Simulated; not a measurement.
## Strain and the band edges of TiO2

What does a small strain do to the gap and valleys of TiO2? The cell was relaxed beforehand at this level; its volume lies 3.9 % under that of the starting entry.

Main program and level: unnamed code; DFT PBEsol, scalar-relativistic, plane waves, PAW; PAW set soft_1.

### 1. Starting point

Symmetry: Fd-3m, No. 227, cubic system. Conventional cell: a = 8.327 Å, b = 8.327 Å, c = 8.327 Å, α = 90.00°, β = 90.00°, γ = 90.00°. Nearest to Ti lie 6 O at 1.96 Å. Nearest to O lie 3 Ti at 1.96 Å. Farther neighbours and most contacts between anions are not listed.

### 2. Tight relaxation

The runs that follow take small differences, which need a base closer to rest than an ordinary relaxation gives.

The input, input.yaml:

```yaml
crystal:
  lattice:
    - [0.0, 4.1636054903, 4.1636054903]
    - [4.1636054903, 0.0, 4.1636054903]
    - [4.1636054903, 4.1636054903, 0.0]
  atoms:
    - { symbol: Ti, position: [0.625, 0.625, 0.125] }
    - { symbol: Ti, position: [0.125, 0.625, 0.625] }
    - { symbol: Ti, position: [0.625, 0.125, 0.625] }
    - { symbol: Ti, position: [0.625, 0.625, 0.625] }
    - { symbol: O, position: [0.3904128631, 0.3904128631, 0.3904128631] }
    - { symbol: O, position: [0.3904128631, 0.8287614108, 0.3904128631] }
    - { symbol: O, position: [0.3904128631, 0.3904128631, 0.8287614108] }
    - { symbol: O, position: [0.8287614108, 0.3904128631, 0.3904128631] }
    - { symbol: O, position: [0.8595871369, 0.8595871369, 0.4212385892] }
    - { symbol: O, position: [0.4212385892, 0.8595871369, 0.8595871369] }
    - { symbol: O, position: [0.8595871369, 0.4212385892, 0.8595871369] }
    - { symbol: O, position: [0.8595871369, 0.8595871369, 0.8595871369] }
kpoints:
  mp_grid: { grid: [6, 6, 6] }
hamiltonian:
  xc: pbesol
  pseudopotentials: { kind: paw, paw: { folder: soft_1 }, xc_functional: pbe }
scf:
  occupations: { method: fixed }
output:
  forces: true
  stress: true
  eigenvalues: true
basis:
  ecutwfc: 600.0
relax:
  adjacent_minimum: "off"
  f_tol: 0.001
  max_steps: 60
  cell: { stress_tol: 0.01 }
```

On the command line:

```
dft run input.yaml --threads 4 --pin off --max-ram 16384MiB --backend cpu --events-out ev --progress --plain --runs-dir out
```

Numbers of over 12 decimals in the logs are rounded to 6 here.

What it wrote:

```text
Engine: dft, aarch64-unknown-linux-gnu
Pseudopotentials: kind: paw
Pseudopotential: Ti, paw, valence charge 12, recommended cutoff 420 eV (normal), soft_1/Ti.paw
Pseudopotential: O, paw, valence charge 6, recommended cutoff 420 eV (normal), soft_1/O.paw
Functional definition: PBEsol
  exchange = pbesol_x
  correlation = pbesol_c
Crystal: 12 atoms, lattice volume = 144.357 Å³
[...]
- { symbol: O, position: [0.390412863075, 0.828761410775, 0.390412863075] }
    - { symbol: O, position: [0.390412863075, 0.390412863075, 0.828761410775] }
    - { symbol: O, position: [0.828761410775, 0.390412863075, 0.390412863075] }
    - { symbol: O, position: [0.859587, 0.859587, 0.421239] }
    - { symbol: O, position: [0.421239, 0.859587, 0.859587136925] }
    - { symbol: O, position: [0.859587, 0.421239, 0.859587136925] }
    - { symbol: O, position: [0.859587, 0.859587, 0.859587] }
[key lines of the parts left out:]
SCF converged after 6 iterations
Free energy (F): -14397.453460 eV
Fermi energy:    5.950487 eV
P = ⅓ Tr σ = -0.0030 GPa (-0.030 kbar)
```

Elapsed: 10 s, on 4 threads of Arm Neoverse V1, shared host; peak memory 0.77 GiB.

Little changed from the start: no atom moved by 0.005 Å and no cell edge by 0.1 %.

Numbers from this step:

* free energy: -14397.4535 eV
* pressure: -0.002994 GPa
* energy per atom: -1199.7878 eV
* volume per atom: 12.03 Å³/atom
* VBM k: 0, 0.1667, -0.1667
* CBM k: 0, 0, 0
* gap on the ground-state mesh: 1.790 eV
* direct gap on the ground-state mesh: 1.825 eV

### 3. Curvature at the band edges

The curvature is taken from levels at small steps around each extremum, in 13 directions and at two step lengths.

Changes to input.yaml since step 2:

```diff
@@ -24,13 +24,24 @@
 scf:
-  occupations: { method: fixed }
+  occupations: { method: gaussian, width: 0.01 }
+  n_extra_bands: 18
 output:
-  forces: true
-  stress: true
   eigenvalues: true
+  eigenstates:
+    kpoints:
+      - [0.0, 0.0, 0.0]
+      - [0.0, 0.005301267, 0.005301267]
+      - [0.005301267, 0.0, 0.005301267]
+      - [0.005301267, 0.005301267, 0.0]
+      - [0.003748562, 0.003748562, 0.007497124]
+      - [-0.003748562, 0.003748562, 0.0]
+      - [0.003748562, 0.007497124, 0.003748562]
+      - [-0.003748562, 0.0, 0.003748562]
+      [... 98 more points cut here ...]
 basis:
   ecutwfc: 600.0
-relax:
-  adjacent_minimum: "off"
-  f_tol: 0.001
-  max_steps: 60
-  cell: { stress_tol: 0.01 }
+checkpoint:
+  read: start.run
+  write: ck
+  compress: false
+  write_wavefunctions: false
+  write_every: 100000
```

What it wrote:

```text
Warning: checkpoint.read: basis.xc_grid differs: saved 2, current 1 (points along each axis for each point of the dense box; where the key is left out runs that use forces, runs that use the stress, dielectric runs by a finite field, finite-displacement phonons, runs of phonons.displacement_patterns under a GGA or a meta-GGA, phonons by method: dfpt, dielectric runs by the response, runs on support functions, runs on [...]
[...]
--- Band table (eV; the first three rows and the last of 16) ---
  k-point 0: bands = [... 44 lower, 5.0579, 5.9159, 5.9159, 5.9159, 7.7406, 7.7406, 9.3504, 9.3504, ... 14 higher]
  k-point 1: bands = [... 44 lower, 5.1251, 5.6464, 5.9171, 5.9171, 7.9513, 7.9513, 9.3918, 9.3918, ... 14 higher]
  k-point 2: bands = [... 44 lower, 5.1634, 5.2537, 5.9261, 5.9261, 8.3401, 8.3401, 9.4882, 9.4882, ... 14 higher]
  k-point 15: bands = [... 44 lower, 5.3596, 5.3596, 5.5648, 5.5648, 9.0719, 9.0719, 9.2408, 9.2408, ... 14 higher]
[key lines of the parts left out:]
SCF converged after 2 iterations
Free energy (F): -14397.453503 eV
Fermi energy:    6.845596 eV
```

Elapsed: 20 s, on 4 threads; peak memory 1.1 GiB; 78 s of CPU time.

This step gave:

- gap: 1.790 eV
- least direct gap at the extrema: 1.825 eV

Principal masses from central differences at 0.008 and 0.03 1/Å; none where several bands meet, where no mass tensor could be fitted or where the gap at the point is too small for a parabola. Band extrema:

```csv
band,point,k1,k2,k3,valleys in the zone,degeneracy,E - E_VBM (eV),direct gap there (eV),m1 (m_e),m2 (m_e),m3 (m_e),DOS mass of one valley (m_e),conductivity mass (m_e),non-parabolicity (1/eV)
conduction,Γ,0,0,0,1,2,1.79,1.825,-,-,-,-,-,-
valence,Γ-K 0.42,0,0.1557,-0.1567,12,1,0,2.225,0.873,3.43,9.97,3.1,1.95,-
```

The refined gap is 1.790 eV, within a few meV of the value on the ground-state mesh.

### 4. Strained cell: uniform, +0.5 %

Uniform scaling of the cell gives the volume potentials and the stiffness against it.

The cell differs from the one that the last finished run ended in (a 5.888 → 5.918 Å, b 5.888 → 5.918 Å, c 5.888 → 5.918 Å).

The input, input.yaml:

```yaml
crystal:
  lattice:
    - [0.0, 4.1844235178, 4.1844235178]
    - [4.1844235178, 0.0, 4.1844235178]
    - [4.1844235178, 4.1844235178, 0.0]
  atoms:
    - { symbol: Ti, position: [0.625, 0.625, 0.125] }
    - { symbol: Ti, position: [0.125, 0.625, 0.625] }
    - { symbol: Ti, position: [0.625, 0.125, 0.625] }
    - { symbol: Ti, position: [0.625, 0.625, 0.625] }
    - { symbol: O, position: [0.3904128631, 0.3904128631, 0.3904128631] }
    - { symbol: O, position: [0.3904128631, 0.8287614108, 0.3904128631] }
    - { symbol: O, position: [0.3904128631, 0.3904128631, 0.8287614108] }
    - { symbol: O, position: [0.8287614108, 0.3904128631, 0.3904128631] }
    - { symbol: O, position: [0.8595871369, 0.8595871369, 0.4212385892] }
    - { symbol: O, position: [0.4212385892, 0.8595871369, 0.8595871369] }
    - { symbol: O, position: [0.8595871369, 0.4212385892, 0.8595871369] }
    - { symbol: O, position: [0.8595871369, 0.8595871369, 0.8595871369] }
kpoints:
  mp_grid: { grid: [4, 4, 4] }
hamiltonian:
  xc: pbesol
  pseudopotentials: { kind: paw, paw: { folder: soft_1 }, xc_functional: pbe }
scf:
  occupations: { method: gaussian, width: 0.01 }
  n_extra_bands: 12
output:
  forces: true
  stress: true
  eigenvalues: true
  eigenstates:
    kpoints:
      - [0.0, 0.0, 0.0]
      - [0.0, -0.156740768, 0.155669122]
      - [-0.156740768, 0.0, 0.155669122]
      - [0.0, 0.155669122, -0.156740768]
      - [-0.156740768, 0.155669122, 0.0]
      - [0.155669122, 0.0, -0.156740768]
      - [0.155669122, -0.156740768, 0.0]
  write_potential: true
  volumetric_format: npy
basis:
  ecutwfc: 600.0
relax:
  adjacent_minimum: "off"
  f_tol: 0.002
  max_steps: 30
```

What it wrote:

```text
[...]
- { symbol: O, position: [0.391083, 0.391083, 0.391083] }
    - { symbol: O, position: [0.391083, 0.826750, 0.391083] }
    - { symbol: O, position: [0.391083, 0.391083, 0.826750] }
    - { symbol: O, position: [0.826750, 0.391083, 0.391083] }
    - { symbol: O, position: [0.858917, 0.858917, 0.423250] }
    - { symbol: O, position: [0.423250, 0.858917, 0.858917] }
    - { symbol: O, position: [0.858917, 0.423250, 0.858917] }
    - { symbol: O, position: [0.858917, 0.858917, 0.858917] }
[key lines of the parts left out:]
SCF converged after 2 iterations
Free energy (F): -14397.441418 eV
Fermi energy:    6.654555 eV
P = ⅓ Tr σ = -1.6508 GPa (-16.508 kbar)
```

Wall time 9.4 s (4 threads); peak memory 0.71 GiB.

The steps of the relaxation:

```csv
step,energy less that of the first step (eV),largest force component (eV/Å)
1,0.0000,0.1262
2,-0.0084,0.0164
3,-0.0085,0.0001
4,-0.0085,0.0001
```

Forces are held to the 48 operations that the run works with; a distortion that breaks them can't arise in this run.

The relaxed structure:

```xyz
12
Lattice="0.0000 4.1844 4.1844 4.1844 0.0000 4.1844 4.1844 4.1844 0.0000" Properties=species:S:1:pos:R:3 pbc="T T T"
Ti    3.1383    3.1383    5.2305
Ti    5.2305    3.1383    3.1383
Ti    3.1383    5.2305    3.1383
Ti    5.2305    5.2305    5.2305
O     3.2729    3.2729    3.2729
O     5.0959    3.2729    5.0959
O     5.0959    5.0959    3.2729
O     3.2729    5.0959    5.0959
O     5.3651    5.3651    7.1881
O     7.1881    5.3651    5.3651
O     5.3651    7.1881    5.3651
O     7.1881    7.1881    7.1881
```

From the run's Fermi level; bands 1 to 48 are filled. Levels at the listed points:

```csv
k1,k2,k3,band 46 (eV),band 47 (eV),band 48 (eV),band 49 (eV),band 50 (eV),band 51 (eV)
0,0,0,-0.9153,-0.9153,-0.9153,0.8977,0.8977,2.48
0,-0.1567,0.1557,-1.325,-1.051,-0.8784,1.323,1.325,2.536
-0.1567,0,0.1557,-1.325,-1.051,-0.8784,1.323,1.325,2.536
0,0.1557,-0.1567,-1.325,-1.051,-0.8784,1.323,1.325,2.536
-0.1567,0.1557,0,-1.325,-1.051,-0.8784,1.323,1.325,2.536
0.1557,0,-0.1567,-1.325,-1.051,-0.8784,1.323,1.325,2.536
0.1557,-0.1567,0,-1.325,-1.051,-0.8784,1.323,1.325,2.536
```

The pressure is -1.65 GPa.

### 5. Strained cell: uniform, -0.5 %

The opposite sign, so that central differences cancel the even orders.

The cell differs from the one that the last finished run ended in (a 5.918 → 5.859 Å, b 5.918 → 5.859 Å, c 5.918 → 5.859 Å).

Changes to input.yaml since step 4:

```diff
@@ -2,5 +2,5 @@
   lattice:
-    - [0.0, 4.1844235178, 4.1844235178]
-    - [4.1844235178, 0.0, 4.1844235178]
-    - [4.1844235178, 4.1844235178, 0.0]
+    - [0.0, 4.1427874628, 4.1427874628]
+    - [4.1427874628, 0.0, 4.1427874628]
+    - [4.1427874628, 4.1427874628, 0.0]
   atoms:
```

What it wrote:

```text
[...]
Crystal: 12 atoms, lattice volume = 142.203 Å³
Basis set: ecut = 600 eV, 4693 PW (Γ), exchange–correlation on 96×96×96 points (8 copies of the dense FFT grid, shifted against one another)
Bands: 60, of which v1, the nominal top of the filled ones, is band 48 counted from 1 (47 counted from 0)
Symmetry: 48 space group operations
[...]
- { symbol: O, position: [0.389736, 0.389736, 0.389736] }
    - { symbol: O, position: [0.389736, 0.830793, 0.389736] }
    - { symbol: O, position: [0.389736, 0.389736, 0.830793] }
    - { symbol: O, position: [0.830793, 0.389736, 0.389736] }
    - { symbol: O, position: [0.860264, 0.860264, 0.419207] }
    - { symbol: O, position: [0.419207, 0.860264, 0.860264] }
    - { symbol: O, position: [0.860264, 0.419207, 0.860264] }
    - { symbol: O, position: [0.860264, 0.860264, 0.860264] }
[key lines of the parts left out:]
SCF converged after 4 iterations
Free energy (F): -14397.441102 eV
Fermi energy:    7.019154 eV
P = ⅓ Tr σ = 1.7435 GPa (17.435 kbar)
```

It took 9.6 s on 4 threads; peak memory 0.71 GiB; 36 s of CPU time.

Relaxation path:

```csv
step,energy less that of the first step (eV),largest force component (eV/Å)
1,0.0000,0.1315
2,-0.0086,0.0223
3,-0.0088,0.0000
4,-0.0088,0.0001
```

The run keeps the 48 symmetry operations that it works with, so distortions that break them were not tested.

Final coordinates:

```
Ti O
1.0
     0.00000    4.14279    4.14279
     4.14279    0.00000    4.14279
     4.14279    4.14279    0.00000
Ti O
4 8
Direct
  0.62500 0.62500 0.12500
  0.12500 0.62500 0.62500
  0.62500 0.12500 0.62500
  0.62500 0.62500 0.62500
  0.38974 0.38974 0.38974
  0.38974 0.83079 0.38974
  0.38974 0.38974 0.83079
  0.83079 0.38974 0.38974
  0.86026 0.86026 0.41921
  0.41921 0.86026 0.86026
  0.86026 0.41921 0.86026
  0.86026 0.86026 0.86026
```

From the run's Fermi level; bands 1 to 48 are filled. Levels at the listed points:

```csv
k1,k2,k3,band 46 (eV),band 47 (eV),band 48 (eV),band 49 (eV),band 50 (eV),band 51 (eV)
0,0,0,-0.9207,-0.9207,-0.9207,0.9123,0.9123,2.549
0,-0.1567,0.1557,-1.359,-1.066,-0.8877,1.359,1.363,2.603
-0.1567,0,0.1557,-1.359,-1.066,-0.8877,1.359,1.363,2.603
0,0.1557,-0.1567,-1.359,-1.066,-0.8877,1.359,1.363,2.603
-0.1567,0.1557,0,-1.359,-1.066,-0.8877,1.359,1.363,2.603
0.1557,0,-0.1567,-1.359,-1.066,-0.8877,1.359,1.363,2.603
0.1557,-0.1567,0,-1.359,-1.066,-0.8877,1.359,1.363,2.603
```

The pressure is 1.74 GPa.

From the first step to the last the energy fell by 0.009 eV, and the largest move was 0.010 Å (O5 and 7 other atoms alike).

### 6. Strained cell: along z, +0.5 %

A stretch along z lowers the symmetry: it can split degenerate edges and shift valleys on the z axis against those on x and y.

The cell differs from the one that the last finished run ended in (a 5.859 → 5.903 Å, b 5.859 → 5.903 Å, c 5.859 → 5.888 Å).

Changes to input.yaml since step 5:

```diff
@@ -2,5 +2,5 @@
   lattice:
-    - [0.0, 4.1427874628, 4.1427874628]
-    - [4.1427874628, 0.0, 4.1427874628]
-    - [4.1427874628, 4.1427874628, 0.0]
+    - [0.0, 4.1636054903, 4.1844235178]
+    - [4.1636054903, 0.0, 4.1844235178]
+    - [4.1636054903, 4.1636054903, 0.0]
   atoms:
```

What it wrote:

```text
[...]
Crystal: 12 atoms, lattice volume = 145.079 Å³
Basis set: ecut = 600 eV, 4909 PW (Γ), exchange–correlation on 96×96×96 points (8 copies of the dense FFT grid, shifted against one another)
Bands: 60, of which v1, the nominal top of the filled ones, is band 48 counted from 1 (47 counted from 0)
Symmetry: 16 space group operations
[...]
- { symbol: O, position: [0.391133, 0.391133, 0.389647] }
    - { symbol: O, position: [0.389647, 0.828086, 0.391133] }
    - { symbol: O, position: [0.391133, 0.391133, 0.828086] }
    - { symbol: O, position: [0.828086, 0.389647, 0.391133] }
    - { symbol: O, position: [0.858867, 0.858867, 0.421914] }
    - { symbol: O, position: [0.421914, 0.860353, 0.858867] }
    - { symbol: O, position: [0.860353, 0.421914, 0.858867] }
    - { symbol: O, position: [0.858867, 0.858867, 0.860353] }
[key lines of the parts left out:]
SCF converged after 5 iterations
Free energy (F): -14397.450707 eV
Fermi energy:    6.773807 eV
P = ⅓ Tr σ = -0.5582 GPa (-5.582 kbar)
```

Wall time 15 s (4 threads); peak memory 0.74 GiB; 57 s of CPU time.

Relaxation path:

```csv
step,energy less that of the first step (eV),largest force component (eV/Å)
1,0.0000,0.0956
2,-0.0018,0.0365
3,-0.0023,0.0047
4,-0.0023,0.0001
```

Forces are held to the 16 operations that the run works with; a distortion that breaks them can't arise in this run.

Final coordinates:

```
Ti O
1.0
     0.00000    4.16361    4.18442
     4.16361    0.00000    4.18442
     4.16361    4.16361    0.00000
Ti O
4 8
Direct
  0.62500 0.62500 0.12500
  0.12500 0.62500 0.62500
  0.62500 0.12500 0.62500
  0.62500 0.62500 0.62500
  0.39113 0.39113 0.38965
  0.38965 0.82809 0.39113
  0.39113 0.39113 0.82809
  0.82809 0.38965 0.39113
  0.85887 0.85887 0.42191
  0.42191 0.86035 0.85887
  0.86035 0.42191 0.85887
  0.85887 0.85887 0.86035
```

From the run's Fermi level; bands 1 to 48 are filled. Levels at the listed points:

```csv
k1,k2,k3,band 46 (eV),band 47 (eV),band 48 (eV),band 49 (eV),band 50 (eV),band 51 (eV)
0,0,0,-0.9181,-0.9165,-0.9165,0.8968,0.9105,2.503
0,-0.1567,0.1557,-1.333,-1.056,-0.8827,1.333,1.341,2.559
-0.1567,0,0.1557,-1.333,-1.056,-0.8827,1.333,1.341,2.559
0,0.1557,-0.1567,-1.333,-1.056,-0.8827,1.333,1.341,2.559
-0.1567,0.1557,0,-1.341,-1.057,-0.8784,1.331,1.345,2.56
0.1557,0,-0.1567,-1.333,-1.056,-0.8827,1.333,1.341,2.559
0.1557,-0.1567,0,-1.341,-1.057,-0.8784,1.331,1.345,2.56
```

### 7. Strained cell: along z, -0.5 %

The same strain reversed: the difference of the two runs gives the linear term.

The cell differs from the one that the last finished run ended in (a 5.903 → 5.874 Å, b 5.903 → 5.874 Å, γ 59.8 → 60.2°).

Changes to input.yaml since step 6:

```diff
@@ -2,4 +2,4 @@
   lattice:
-    - [0.0, 4.1636054903, 4.1844235178]
-    - [4.1636054903, 0.0, 4.1844235178]
+    - [0.0, 4.1636054903, 4.1427874628]
+    - [4.1636054903, 0.0, 4.1427874628]
     - [4.1636054903, 4.1636054903, 0.0]
```

What it wrote:

```text
[...]
Crystal: 12 atoms, lattice volume = 143.636 Å³
Basis set: ecut = 600 eV, 4821 PW (Γ), exchange–correlation on 96×96×96 points (8 copies of the dense FFT grid, shifted against one another)
Bands: 60, of which v1, the nominal top of the filled ones, is band 48 counted from 1 (47 counted from 0)
Symmetry: 16 space group operations
[...]
- { symbol: O, position: [0.389683, 0.389683, 0.391205] }
    - { symbol: O, position: [0.391205, 0.829430, 0.389683] }
    - { symbol: O, position: [0.389683, 0.389683, 0.829430] }
    - { symbol: O, position: [0.829430, 0.391205, 0.389683] }
    - { symbol: O, position: [0.860317, 0.860317, 0.420570] }
    - { symbol: O, position: [0.420570, 0.858795, 0.860317] }
    - { symbol: O, position: [0.858795, 0.420570, 0.860317] }
    - { symbol: O, position: [0.860317, 0.860317, 0.858795] }
[key lines of the parts left out:]
SCF converged after 5 iterations
Free energy (F): -14397.450653 eV
Fermi energy:    6.895408 eV
P = ⅓ Tr σ = 0.5756 GPa (5.756 kbar)
```

Wall time 15 s (4 threads); peak memory 0.74 GiB.

The steps of the relaxation:

```csv
step,energy less that of the first step (eV),largest force component (eV/Å)
1,0.0000,0.1009
2,-0.0019,0.0395
3,-0.0024,0.0044
4,-0.0024,0.0001
```

The run keeps the 16 symmetry operations that it works with, so distortions that break them were not tested.

The relaxed structure:

```xyz
12
Lattice="0.0000 4.1636 4.1428 4.1636 0.0000 4.1428 4.1636 4.1636 0.0000" Properties=species:S:1:pos:R:3 pbc="T T T"
Ti    3.1227    3.1227    5.1785
Ti    5.2045    3.1227    3.1071
Ti    3.1227    5.2045    3.1071
Ti    5.2045    5.2045    5.1785
O     3.2513    3.2513    3.2287
O     5.0759    3.2513    5.0568
O     5.0759    5.0759    3.2287
O     3.2513    5.0759    5.0568
O     5.3331    5.3331    7.1282
O     7.1577    5.3331    5.3001
O     5.3331    7.1577    5.3001
O     7.1577    7.1577    7.1282
```

From the run's Fermi level; bands 1 to 48 are filled. Levels at the listed points:

```csv
k1,k2,k3,band 46 (eV),band 47 (eV),band 48 (eV),band 49 (eV),band 50 (eV),band 51 (eV)
0,0,0,-0.9195,-0.9195,-0.9179,0.9015,0.9154,2.526
0,-0.1567,0.1557,-1.35,-1.062,-0.883,1.344,1.356,2.582
-0.1567,0,0.1557,-1.35,-1.062,-0.883,1.344,1.356,2.582
0,0.1557,-0.1567,-1.35,-1.062,-0.883,1.344,1.356,2.582
-0.1567,0.1557,0,-1.341,-1.06,-0.8874,1.345,1.353,2.581
0.1557,0,-0.1567,-1.35,-1.062,-0.883,1.344,1.356,2.582
0.1557,-0.1567,0,-1.341,-1.06,-0.8874,1.345,1.353,2.581
```

The relaxation ends 0.2 meV an atom lower, with a largest force component of 1.3e-4 eV/Å.

(Part 1 of 2 ends here.)

[Launcher and loader lines and one remark on files are left out of these logs.]

[Logs are printed without paths, hosts, clocks, repeated set-up lines and the standing remarks that a program may print on its own settings, such as how far it seeks lower states.]

[Hosts, paths, dates, database ids (printed as entryN), source tags and the programs' standing remarks are cut or masked in the printed files.]
